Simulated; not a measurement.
# Gd (Gadolinium): parallel and opposed starts, part 2 of 2

Does Gd (Gadolinium) prefer parallel or opposed moments?

Plane-wave spin-polarised DFT; first run at PBEsol with U = 6 eV on Gd f; each input names its own settings.

So far, largest site moment (μB): step 2 (start 1: ferro ++) 7.45.

## (3) Order 2, typed as antiferro +−

Level of this step: PBEsol with U = 6 eV on Gd f; plane-wave spin-polarised DFT, collinear, default PAW files, self-consistent single point.

Now an order with opposed moments, at the same cutoff and smearing.

input.yaml reads:

```yaml
crystal:
  lattice:
    - [3.636, 0.0, 0.0]
    - [-1.818, 3.1488683682, 0.0]
    - [0.0, 0.0, 5.7826]
  atoms:
    - { symbol: Gd, position: [0.3333333333, 0.6666666667, 0.25], spin: 7.0 }
    - { symbol: Gd, position: [0.6666666667, 0.3333333333, 0.75], spin: -7.0 }
magnetization:
  spin_polarized: true
kpoints:
  mp_grid: { grid: [12, 12, 8] }
hamiltonian:
  xc: pbesol
  hubbard: { sites: [{ species: Gd, l: f, u_eff: 6.0 }] }
scf:
  occupations: { method: fermi_dirac, width: 0.15 }
  lower_state_search: "off"
checkpoint:
  write: ground.run
  compress: false
  write_wavefunctions: false
  write_every: 100000
output:
  write_density: true
  write_potential: true
  elf: true
  volumetric_format: npy
```

Run with:

```
$ dft run input.yaml --threads 4 --pin off --max-ram 8192MiB --backend cpu --events-out ev --progress --plain --runs-dir out
```

Numbers of over 12 decimals in the logs are rounded to 6 here.

The log of the run:

```text
[...]
Crystal: 2 atoms, lattice volume = 66.207 Å³
Basis set: ecut = 420 eV, 1291 PW (Γ)
Bands: 30, of which v1, the nominal top of the filled ones, is band 18 counted from 1 (17 counted from 0)
Symmetry: 12 space group operations
[...]
k-points: 95 of 1152 (time reversal used)
[...]
Starting moments: Σ|m| = 14 μB on 2 of 2 sites
Starting magnetic order: antiferromagnet; an inversion exchanges its spin sublattices: spin-degenerate at every k-point
[...]
SCF iter   1: F=—  HF=-18451.041443 eV  |F-HF|=—  |Δ(HF+E_count)|=         —  Δρ=2.71e-1 (↑2.71e-1 ↓2.71e-1)  dr2=2.44e0  dr2_m=4.39e1  M=-0.000 μB ∫|m|=15.532 μB  β_m=1.00  ethr=3.10e-3  ⟨swp⟩=4.9  Hψ=20964  notcnv=0
[...]
SCF iter  15: F=—  HF=-18455.784931 eV  |F-HF|=—  |Δ(HF+E_count)|=   1.33e-3  Δρ=3.24e-4 (↑3.24e-4 ↓3.24e-4)  dr2=7.86e-6  dr2_m=6.11e-5  M=0.000 μB ∫|m|=15.101 μB  β_m=0.30  ethr=5.89e-10  ⟨swp⟩=3.0  Hψ=13059  notcnv=0
[...]
spin-set hold released at iteration 15 (site moments' squared step at or under half its running peak, from the soft ceiling on): the magnetisation degrees of freedom join the quasi-Newton model from the next iteration; the mixer history was flushed
SCF iter  16: F=—  HF=-18455.785577 eV  |F-HF|=—  |Δ(HF+E_count)|=   6.47e-4  Δρ=2.48e-4 (↑2.48e-4 ↓2.48e-4)  dr2=1.61e-6  dr2_m=3.65e-5  M=0.000 μB ∫|m|=15.097 μB  β_m=0.62  ethr=5.89e-10  ⟨swp⟩=3.2  Hψ=12842  notcnv=0
[...]
SCF iter  20: F=-18455.786302 eV  HF=-18455.786302 eV  |F-HF|=7.86e-8  |Δ(HF+E_count)|=   1.98e-6  Δρ=6.73e-6 (↑6.73e-6 ↓6.73e-6)  dr2=7.25e-9  dr2_m=2.62e-8  M=0.000 μB ∫|m|=15.078 μB  ethr=1.89e-10  ⟨swp⟩=6.0  Hψ=22870  notcnv=0
SCF 1, on 30 bands, converged in 20 iterations: F = -18455.786302 eV; the run's SCF on all bands comes behind
[...]
SCF converged after 20 iterations
Magnetization: 0.0000 μB (18.0000 up, 18.0000 down)
Absolute magnetization: 15.0780 μB (∫|ρ↑−ρ↓|, with the PAW one-centre terms)
[...]
Per-site moments (μB) at R_I (Å): [(7.361313, 1.473869), (-7.361313, 1.473869)]
Free energy (F): -18455.786302 eV
[...]
Internal energy: -18455.566877 eV  (E = F + TS)
E sigma→0 (E₀):  -18455.676589 eV
Entropy (-TS):   -0.219425 eV (-109.712 meV/atom)
Fermi energy:    12.124374 eV
[...]
--- Band table (eV; the first three rows and the last of 190) ---
  k-point 0 ↑: bands = [... 14 lower, 4.0551, 7.4197, 10.0951, 13.5295, 13.5295, 13.5831, 14.0831, 14.7586, ... 8 higher]
  k-point 1 ↑: bands = [... 14 lower, 4.0551, 7.5305, 10.0609, 13.3846, 13.4971, 13.4971, 14.0122, 14.5650, ... 8 higher]
  k-point 2 ↑: bands = [... 14 lower, 4.0551, 7.8462, 9.9151, 13.0114, 13.4358, 13.4358, 13.7909, 14.3416, ... 8 higher]
  k-point 94 ↓: bands = [... 14 lower, 4.0232, 11.5295, 11.6150, 11.6709, 11.8791, 12.3731, 13.2938, 14.6640, ... 8 higher]
Bands: 31, of which v1, the nominal top of the filled ones, is band 18 counted from 1 (17 counted from 0)
[...]
SCF iter   2: F=-18455.786302 eV  HF=-18455.786302 eV  |F-HF|=6.24e-8  |Δ(HF+E_count)|=   6.65e-8  Δρ=5.78e-6 (↑5.78e-6 ↓5.77e-6)  dr2=4.84e-9  dr2_m=1.92e-8  M=0.000 μB ∫|m|=15.078 μB  ethr=2.05e-11  ⟨swp⟩=7.3  Hψ=25283  notcnv=0
SCF 2 converged in 2 iterations: F = -18455.786302 eV  dr2 = 4.84e-9
[...]
SCF converged after 22 iterations (20 of them on 30 bands)
Magnetization: 0.0000 μB (18.0000 up, 18.0000 down)
Absolute magnetization: 15.0779 μB (∫|ρ↑−ρ↓|, with the PAW one-centre terms)
[...]
Per-site moments (μB) at R_I (Å): [(7.361290, 1.473869), (-7.361290, 1.473869)]
Free energy (F): -18455.786302 eV
[...]
Internal energy: -18455.566873 eV  (E = F + TS)
E sigma→0 (E₀):  -18455.676587 eV
Entropy (-TS):   -0.219429 eV (-109.714 meV/atom)
Fermi energy:    12.124367 eV
[...]
--- Band table (eV; the first three rows and the last of 190) ---
  k-point 0 ↑: bands = [... 14 lower, 4.0550, 7.4197, 10.0950, 13.5295, 13.5295, 13.5831, 14.0831, 14.7586, ... 9 higher]
  k-point 1 ↑: bands = [... 14 lower, 4.0550, 7.5305, 10.0609, 13.3846, 13.4971, 13.4971, 14.0122, 14.5650, ... 9 higher]
  k-point 2 ↑: bands = [... 14 lower, 4.0550, 7.8462, 9.9151, 13.0114, 13.4358, 13.4358, 13.7909, 14.3415, ... 9 higher]
  k-point 94 ↓: bands = [... 14 lower, 4.0232, 11.5295, 11.6150, 11.6709, 11.8791, 12.3732, 13.2937, 14.6640, ... 9 higher]
Occupation matrices written to <dir>
```

Elapsed: 36 s, on 4 threads of Arm Neoverse V1, shared host; peak memory 0.71 GiB.

Site moment by atom:

```
atom  site moment (μB)
 Gd1              7.36
 Gd2             -7.36
```

The run ends antiferromagnetic, with moments up to 7.36 μB, 20.0 meV an atom above the first run in free energy.

Spin density in the ac plane at fractional y = 0.333, with atoms of Gd within 0.2 Å of it.

Values in e/Å³, 22 rows by 14 columns, each cell a mean:
```
  0   0   0   0   0   0   0   0   0   0   0   0   0   0
  0   0   0   0   0   0   0   0   0   0   0   0   0   0
  0   0   0   0   0   0   0   0  -1  -1  -1   0   0   0
  0   0   0   0   0   0   0  -1  -4  -6  -5  -2   0   0
  0   0   0   0   0   0   0  -2  -8 -12 -10  -4  -1   0
  0   0   0   0   0   0   0  -3  -9 -13 -11  -4  -1   0
  0   0   0   0   0   0   0  -1  -5  -7  -6  -2  -1   0
  0   0   0   0   0   0   0   0  -1  -2  -2  -1   0   0
  0   0   0   0   0   0   0   0   0   0   0   0   0   0
  0   0   0   0   0   0   0   0   0   0   0   0   0   0
  0   0   0   0   0   0   0   0   0   0   0   0   0   0
  0   0   0   0   0   0   0   0   0   0   0   0   0   0
  0   0   0   0   0   0   0   0   0   0   0   0   0   0
  0   0   0   0   0   0   0   0   0   0   0   0   0   0
  0   0   0   0   0   0   0   0   0   0   0   0   0   0
  0   0   0   0   0   0   0   0   0   0   0   0   0   0
  0   0   0   0   0   0   0   0   0   0   0   0   0   0
  0   0   0   0   0   0   0   0   0   0   0   0   0   0
  0   0   0   0   0   0   0   0   0   0   0   0   0   0
  0   0   0   0   0   0   0   0   0   0   0   0   0   0
  0   0   0   0   0   0   0   0   0   0   0   0   0   0
  0   0   0   0   0   0   0   0   0   0   0   0   0   0
```
Columns run along a (3.6 Å), rows up along c (5.8 Å). Atoms in or near the plane, at fractional coordinates: Gd at (0.67, 0.75).

Valence density in the ac plane at fractional y = 0.333, with atoms of Gd within 0.2 Å of it. It is the smooth field of the valence electrons, not physical close to the nuclei.

Values in e/Å³, 22 rows by 14 columns, each cell a mean:
```
 0  0  0  0  0  0  0  0  0  0  0  0  0  0
 0  0  0  0  0  0  0  0  1  1  1  1  0  0
 0  0  0  0  0  0  1  1  2  3  3  2  1  0
 0  0  0  0  0  0  1  3  6  8  7  4  2  1
 0  0  0  0  0  0  2  5  9 12 11  7  3  1
 0  0  0  0  0  1  2  5 10 13 12  7  3  1
 0  0  0  0  0  0  1  3  7  9  8  5  2  1
 0  0  0  0  0  0  1  2  3  4  4  2  1  0
 0  0  0  0  0  0  0  1  1  1  1  1  0  0
 0  0  0  0  0  0  0  0  0  0  0  0  0  0
 0  0  0  0  0  0  0  0  0  0  0  0  0  0
 0  0  0  0  0  0  0  0  0  0  0  0  0  0
 0  0  0  0  0  0  0  0  0  0  0  0  0  0
 0  0  0  0  0  0  0  0  0  0  0  0  0  0
 0  0  0  0  0  0  0  0  0  0  0  0  0  0
 0  0  1  1  0  0  0  0  0  0  0  0  0  0
 0  0  1  1  0  0  0  0  0  0  0  0  0  0
 0  0  0  0  0  0  0  0  0  0  0  0  0  0
 0  0  0  0  0  0  0  0  0  0  0  0  0  0
 0  0  0  0  0  0  0  0  0  0  0  0  0  0
 0  0  0  0  0  0  0  0  0  0  0  0  0  0
 0  0  0  0  0  0  0  0  0  0  0  0  0  0
```
Columns run along a (3.6 Å), rows up along c (5.8 Å). Atoms in or near the plane, at fractional coordinates: Gd at (0.67, 0.75).

ELF in the ac plane at fractional y = 0.333, with atoms of Gd within 0.2 Å of it. It is the smooth field of the valence electrons, not physical close to the nuclei.

Values, 22 rows by 14 columns, each cell a mean:
```
0.25 0.35 0.41 0.38 0.28 0.18 0.14 0.16 0.22 0.26 0.24 0.18 0.14 0.15
0.17 0.30 0.40 0.34 0.22 0.14 0.19 0.35 0.51 0.58 0.55 0.42 0.24 0.14
0.14 0.22 0.32 0.27 0.16 0.17 0.38 0.62 0.76 0.80 0.79 0.70 0.48 0.24
0.15 0.16 0.24 0.19 0.14 0.28 0.61 0.79 0.81 0.76 0.79 0.82 0.70 0.42
0.18 0.14 0.20 0.16 0.15 0.36 0.71 0.82 0.67 0.40 0.54 0.81 0.78 0.53
0.19 0.14 0.19 0.16 0.15 0.37 0.72 0.82 0.63 0.32 0.48 0.80 0.79 0.54
0.16 0.16 0.23 0.19 0.14 0.30 0.64 0.80 0.80 0.71 0.76 0.82 0.72 0.45
0.14 0.20 0.30 0.24 0.15 0.19 0.45 0.68 0.80 0.82 0.81 0.74 0.55 0.28
0.16 0.27 0.38 0.32 0.20 0.14 0.24 0.43 0.60 0.67 0.64 0.50 0.30 0.16
0.23 0.34 0.41 0.38 0.27 0.17 0.14 0.18 0.26 0.31 0.29 0.21 0.15 0.14
0.27 0.31 0.33 0.32 0.29 0.24 0.19 0.17 0.17 0.18 0.17 0.17 0.18 0.21
0.22 0.21 0.20 0.21 0.22 0.24 0.27 0.29 0.30 0.30 0.30 0.30 0.28 0.25
0.15 0.14 0.14 0.14 0.15 0.18 0.26 0.37 0.47 0.51 0.50 0.42 0.31 0.21
0.14 0.16 0.19 0.18 0.15 0.15 0.21 0.35 0.52 0.60 0.57 0.43 0.25 0.15
0.17 0.25 0.31 0.29 0.22 0.16 0.18 0.31 0.50 0.60 0.57 0.39 0.21 0.14
0.23 0.34 0.41 0.38 0.29 0.18 0.17 0.28 0.48 0.59 0.55 0.35 0.19 0.14
0.23 0.35 0.42 0.39 0.29 0.19 0.17 0.28 0.47 0.59 0.55 0.35 0.19 0.15
0.19 0.28 0.34 0.32 0.24 0.16 0.18 0.30 0.49 0.60 0.56 0.37 0.20 0.14
0.14 0.18 0.22 0.21 0.17 0.14 0.20 0.34 0.52 0.60 0.58 0.42 0.24 0.15
0.14 0.13 0.14 0.14 0.14 0.17 0.26 0.37 0.49 0.54 0.52 0.43 0.30 0.19
0.20 0.18 0.18 0.18 0.19 0.23 0.27 0.32 0.35 0.36 0.36 0.34 0.30 0.25
0.27 0.29 0.29 0.29 0.28 0.25 0.21 0.19 0.19 0.19 0.19 0.19 0.21 0.23
```
Columns run along a (3.6 Å), rows up along c (5.8 Å). Atoms in or near the plane, at fractional coordinates: Gd at (0.67, 0.75).

## (4) Order 3, typed as antiferro q=(0,0,1/2) +−+−

Wavevectors q are in fractions of the reciprocal vectors of the first cell as typed.

This order needs a doubled cell of 4 atoms.

input.yaml, the sections that differ from step 3:

```yaml
crystal:
  lattice:
    - [3.636, 0.0, 0.0]
    - [-1.818, 3.1488683682, 0.0]
    - [0.0, 0.0, 11.5652]
  atoms:
    - { symbol: Gd, position: [0.3333333333, 0.6666666667, 0.125], spin: 7.0 }
    - { symbol: Gd, position: [0.3333333333, 0.6666666667, 0.625], spin: -7.0 }
    - { symbol: Gd, position: [0.6666666667, 0.3333333333, 0.375], spin: 7.0 }
    - { symbol: Gd, position: [0.6666666667, 0.3333333333, 0.875], spin: -7.0 }
kpoints:
  mp_grid: { grid: [12, 12, 4] }
# magnetization, hamiltonian, scf, checkpoint: as in step 3
# output: removed
```

The log of the run:

```text
[...]
Crystal: 4 atoms, lattice volume = 132.413 Å³
Basis set: ecut = 420 eV, 2547 PW (Γ)
Bands: 60, of which v1, the nominal top of the filled ones, is band 36 counted from 1 (35 counted from 0)
Symmetry: 12 space group operations
[...]
k-points: 69 of 576
[...]
Starting moments: Σ|m| = 28 μB on 4 of 4 sites
[...]
k-point 1 ↑: bands = [... 32 lower, 9.4451, 10.2108, 12.7795, 13.1681, 13.2939, 13.2939, 13.5018, 13.5018, ... 21 higher]
  k-point 2 ↑: bands = [... 32 lower, 9.6269, 10.2258, 12.8422, 13.1316, 13.2849, 13.2849, 13.4812, 13.5098, ... 21 higher]
  k-point 68 ↓: bands = [... 32 lower, 11.2872, 11.5578, 11.7040, 11.7167, 11.7167, 12.2258, 12.9788, 12.9788, ... 21 higher]
Occupation matrices written to <dir>
[key lines of the parts left out:]
SCF converged after 23 iterations (21 of them on 60 bands)
Magnetization: 0.0000 μB (36.0000 up, 36.0000 down)
Free energy (F): -36911.617688 eV
Fermi energy:    12.169565 eV
```

Wall time 30 s (4 threads); peak memory 1.1 GiB.

Site moment by atom:

```csv
atom,site moment (μB)
Gd1,7.43
Gd2,-7.43
Gd3,7.43
Gd4,-7.43
```

The run ends antiferromagnetic, with moments up to 7.43 μB, 8.73 meV an atom above the first run in free energy.

## (5) Start 4: antiferro q=(0,1/2,0) +−+−

A self-consistent run from these starting moments shows which magnetic state they lead to.

This order needs a doubled cell of 4 atoms.

This run holds the same structure in another cell (b 3.636 → 7.272 Å, c 11.565 → 5.783 Å).

input.yaml, the sections that differ from step 4:

```yaml
crystal:
  lattice:
    - [3.636, 0.0, 0.0]
    - [-3.636, 6.2977367364, 0.0]
    - [0.0, 0.0, 5.7826]
  atoms:
    - { symbol: Gd, position: [0.3333333333, 0.3333333334, 0.25], spin: 7.0 }
    - { symbol: Gd, position: [0.3333333333, 0.8333333333, 0.25], spin: -7.0 }
    - { symbol: Gd, position: [0.6666666667, 0.1666666666, 0.75], spin: 7.0 }
    - { symbol: Gd, position: [0.6666666667, 0.6666666666, 0.75], spin: -7.0 }
kpoints:
  mp_grid: { grid: [12, 6, 8] }
# magnetization, hamiltonian, scf, checkpoint: as in step 4
```

The log of the run:

```text
[...]
Crystal: 4 atoms, lattice volume = 132.413 Å³
Basis set: ecut = 420 eV, 2599 PW (Γ)
Bands: 60, of which v1, the nominal top of the filled ones, is band 36 counted from 1 (35 counted from 0)
Symmetry: 8 space group operations
[...]
k-points: 125 of 576
[...]
Starting moments: Σ|m| = 28 μB on 4 of 4 sites
[...]
k-point 1 ↑: bands = [... 32 lower, 10.3159, 10.7970, 11.4075, 12.2091, 13.2820, 13.4612, 13.6339, 13.8196, ... 21 higher]
  k-point 2 ↑: bands = [... 32 lower, 10.1662, 10.7630, 11.8706, 11.8731, 13.0730, 13.3788, 13.5177, 13.7745, ... 21 higher]
  k-point 124 ↓: bands = [... 32 lower, 11.2226, 11.2226, 12.0810, 12.0810, 12.5405, 12.5405, 12.7461, 12.7461, ... 21 higher]
Occupation matrices written to <dir>
[key lines of the parts left out:]
SCF converged after 22 iterations (20 of them on 60 bands)
Magnetization: 0.0000 μB (36.0000 up, 36.0000 down)
Free energy (F): -36911.572271 eV
Fermi energy:    12.126083 eV
```

It took 1.7 min on 4 threads; peak memory 1.8 GiB; 6.9 min of CPU time.

The run ends antiferromagnetic, with moments up to 7.38 μB, 20.1 meV an atom above the first run in free energy.

## (6) Run 5 (antiferro q=(0,1/2,1/2) +−+−)

The cell is doubled to 4 atoms to hold this order.

This run holds the same structure in another cell (c 5.783 → 6.831 Å, α 90.0 → 57.8°, β 90.0 → 105.4°).

input.yaml, the sections that differ from step 5:

```yaml
crystal:
  lattice:
    - [3.636, 0.0, 0.0]
    - [-3.636, 6.2977367364, 0.0]
    - [-1.818, 3.1488683682, 5.7826]
  atoms:
    - { symbol: Gd, position: [0.3333333333, 0.2083333333, 0.25], spin: 7.0 }
    - { symbol: Gd, position: [0.3333333333, 0.7083333333, 0.25], spin: -7.0 }
    - { symbol: Gd, position: [0.6666666667, 0.7916666666, 0.75], spin: 7.0 }
    - { symbol: Gd, position: [0.6666666667, 0.2916666666, 0.75], spin: -7.0 }
kpoints:
  mp_grid: { grid: [14, 7, 14] }
# magnetization, hamiltonian, scf, checkpoint: as in step 5
```

The log of the run:

```text
[...]
Crystal: 4 atoms, lattice volume = 132.413 Å³
Basis set: ecut = 420 eV, 2583 PW (Γ)
Bands: 60, of which v1, the nominal top of the filled ones, is band 36 counted from 1 (35 counted from 0)
Symmetry: 4 space group operations
[...]
k-points: 372 of 1372
[...]
Starting moments: Σ|m| = 28 μB on 4 of 4 sites
[...]
k-point 1 ↑: bands = [... 32 lower, 10.2227, 10.4550, 11.9287, 12.1432, 13.3992, 13.7523, 13.7665, 13.9166, ... 21 higher]
  k-point 2 ↑: bands = [... 32 lower, 10.1699, 10.5965, 11.8419, 12.1232, 13.2619, 13.6255, 13.7097, 13.8736, ... 21 higher]
  k-point 371 ↓: bands = [... 32 lower, 11.0008, 11.3689, 11.6647, 11.8323, 12.1611, 12.3827, 12.9079, 13.1430, ... 21 higher]
Occupation matrices written to <dir>
[key lines of the parts left out:]
SCF converged after 20 iterations (18 of them on 60 bands)
Magnetization: 0.0000 μB (36.0000 up, 36.0000 down)
Free energy (F): -36911.553424 eV
Fermi energy:    12.131993 eV
```

Elapsed: 2.5 min, on 4 threads; peak memory 4.1 GiB; 9.9 min of CPU time.

The run ends antiferromagnetic, with moments up to 7.35 μB, 24.8 meV an atom above the first run in free energy.

## (7) Order 6, typed as antiferro q=(0,1/2,0) +−−+

This order needs a doubled cell of 4 atoms.

input.yaml, the sections that differ from step 6:

```yaml
crystal:
  lattice:
    - [3.636, 0.0, 0.0]
    - [-3.636, 6.2977367364, 0.0]
    - [0.0, 0.0, 5.7826]
  atoms:
    - { symbol: Gd, position: [0.3333333333, 0.3333333334, 0.25], spin: 7.0 }
    - { symbol: Gd, position: [0.3333333333, 0.8333333333, 0.25], spin: -7.0 }
    - { symbol: Gd, position: [0.6666666667, 0.1666666666, 0.75], spin: -7.0 }
    - { symbol: Gd, position: [0.6666666667, 0.6666666666, 0.75], spin: 7.0 }
kpoints:
  mp_grid: { grid: [12, 6, 8] }
# magnetization, hamiltonian, scf, checkpoint: as in step 6
```

The log of the run:

```text
[...]
Crystal: 4 atoms, lattice volume = 132.413 Å³
Basis set: ecut = 420 eV, 2599 PW (Γ)
Bands: 60, of which v1, the nominal top of the filled ones, is band 36 counted from 1 (35 counted from 0)
Symmetry: 8 space group operations
[...]
k-points: 125 of 576
[...]
Starting moments: Σ|m| = 28 μB on 4 of 4 sites
[...]
k-point 1 ↑: bands = [... 32 lower, 10.3171, 10.7292, 11.3691, 12.2057, 13.4076, 13.6160, 13.6812, 13.7371, ... 21 higher]
  k-point 2 ↑: bands = [... 32 lower, 10.1845, 10.7260, 11.8119, 11.8699, 13.0742, 13.6163, 13.6609, 13.6787, ... 21 higher]
  k-point 124 ↓: bands = [... 32 lower, 10.9652, 10.9652, 12.2353, 12.2353, 12.3146, 12.3146, 12.7293, 12.7293, ... 21 higher]
Occupation matrices written to <dir>
[key lines of the parts left out:]
SCF converged after 21 iterations (19 of them on 60 bands)
Magnetization: -0.0000 μB (36.0000 up, 36.0000 down)
Free energy (F): -36911.513283 eV
Fermi energy:    12.119424 eV
```

It took 1.7 min on 4 threads; peak memory 1.8 GiB.

The run ends antiferromagnetic, with moments up to 7.30 μB, 34.8 meV an atom above the first run in free energy.

## (8) The states side by side

Lowest of the starts tried; no proof of the ground state. Ranking, by row:

```csv
typed order,final state,order kept,energy over the lowest (meV an atom),energy (meV a magnetic atom),largest moment (μB),net moment (μB a cell),atoms
ferro ++,ferromagnetic,yes,0,0,7.448,15.46,2
"antiferro q=(0,0,1/2) +-+-",antiferromagnetic,yes,8.727,8.727,7.426,0,4
antiferro +-,antiferromagnetic,yes,20,20,7.361,0,2
"antiferro q=(0,1/2,0) +-+-",antiferromagnetic,yes,20.08,20.08,7.376,0,4
"antiferro q=(0,1/2,1/2) +-+-",antiferromagnetic,yes,24.79,24.79,7.347,0,4
"antiferro q=(0,1/2,0) +--+",antiferromagnetic,yes,34.83,34.83,7.298,0,4
```

## (9) Check by the couplings

Couplings from a run on the lowest state (constrained moments), the nearest shells, then any above a tenth of the largest J:

```csv
pair,distance (Å),mean J (meV),range within the shell (meV)
Gd–Gd,3.57,1.14,0
Gd–Gd,3.64,1.39,0
Gd–Gd,5.10,-0.810,0
Gd–Gd,5.78,-0.627,0
Gd–Gd,6.26,0.0781,0
Gd–Gd,6.30,0.105,0
Gd–Gd,6.83,-0.103,0
Gd–Gd,7.27,-0.126,0
Gd–Gd,8.10,0.238,0
Gd–Gd,8.92,0.193,0
```

With E = −Σ J e·e over ordered pairs, summed pair by pair out to 11.48 Å, the orders cost (meV a magnetic atom):

```csv
typed order,self-consistent,from the couplings
ferro ++,0.0,0.0
"antiferro q=(0,0,1/2) +-+-",8.7,6.2
antiferro +-,20.0,13.7
"antiferro q=(0,1/2,0) +-+-",20.1,10.3
"antiferro q=(0,1/2,1/2) +-+-",24.8,17.4
"antiferro q=(0,1/2,0) +--+",34.8,29.7
```

## (10) Summary of results

| Property | Result |
| --- | --- |
| lowest state found | ferromagnetic (typed ferro ++) |
| largest site moment in that state | 7.45 μB |
| net moment a cell in that state | 15.5 μB |
| next state | antiferromagnetic, 8.73 meV a magnetic atom higher |

**Reading.** Of the runs that finished, the ferromagnetic state from the start «ferro ++» lies lowest, with moments up to 7.45 μB, 8.7 meV a magnetic atom below the next, an antiferromagnetic state. The moments on Gd change by no more than 3 % between the orders, so they keep their size. The couplings rank the orders otherwise than the self-consistent runs; why was not tested. These are free energies at a smearing of 0.15 eV; extrapolated to zero width the step to the next state is 17.2 meV a magnetic atom.

To bear in mind: The k meshes of the cells are not all equivalent, which blurs small differences. Only free energies at a smearing of 0.15 eV are compared; with states at the Fermi level the differences shift at zero width. Only 6 distinct collinear end states were compared; further patterns, canted and longer-period orders are not in the ranking. The cell is a database entry; whether it is the phase that this substance takes at low temperature was not checked, so the results belong to this structure alone. The program's own search for lower states was off in the run that this rests on. The 4f shell is half filled, so it carries no orbital moment to first order.

[Logs and program files are shortened in this print: banners, set-up blocks, solver, clock and traceback lines can be left out without a mark of their own.]

[Logs are printed without paths, hosts, clocks, repeated set-up lines and the standing remarks that a program may print on its own settings, such as how far it seeks lower states.]

[Hosts, paths, dates, database ids (printed as entryN), source tags and the programs' standing remarks are cut or masked in the printed files.]

[Where a cell is said to come from a database of computed structures, the database is the Materials Project.]
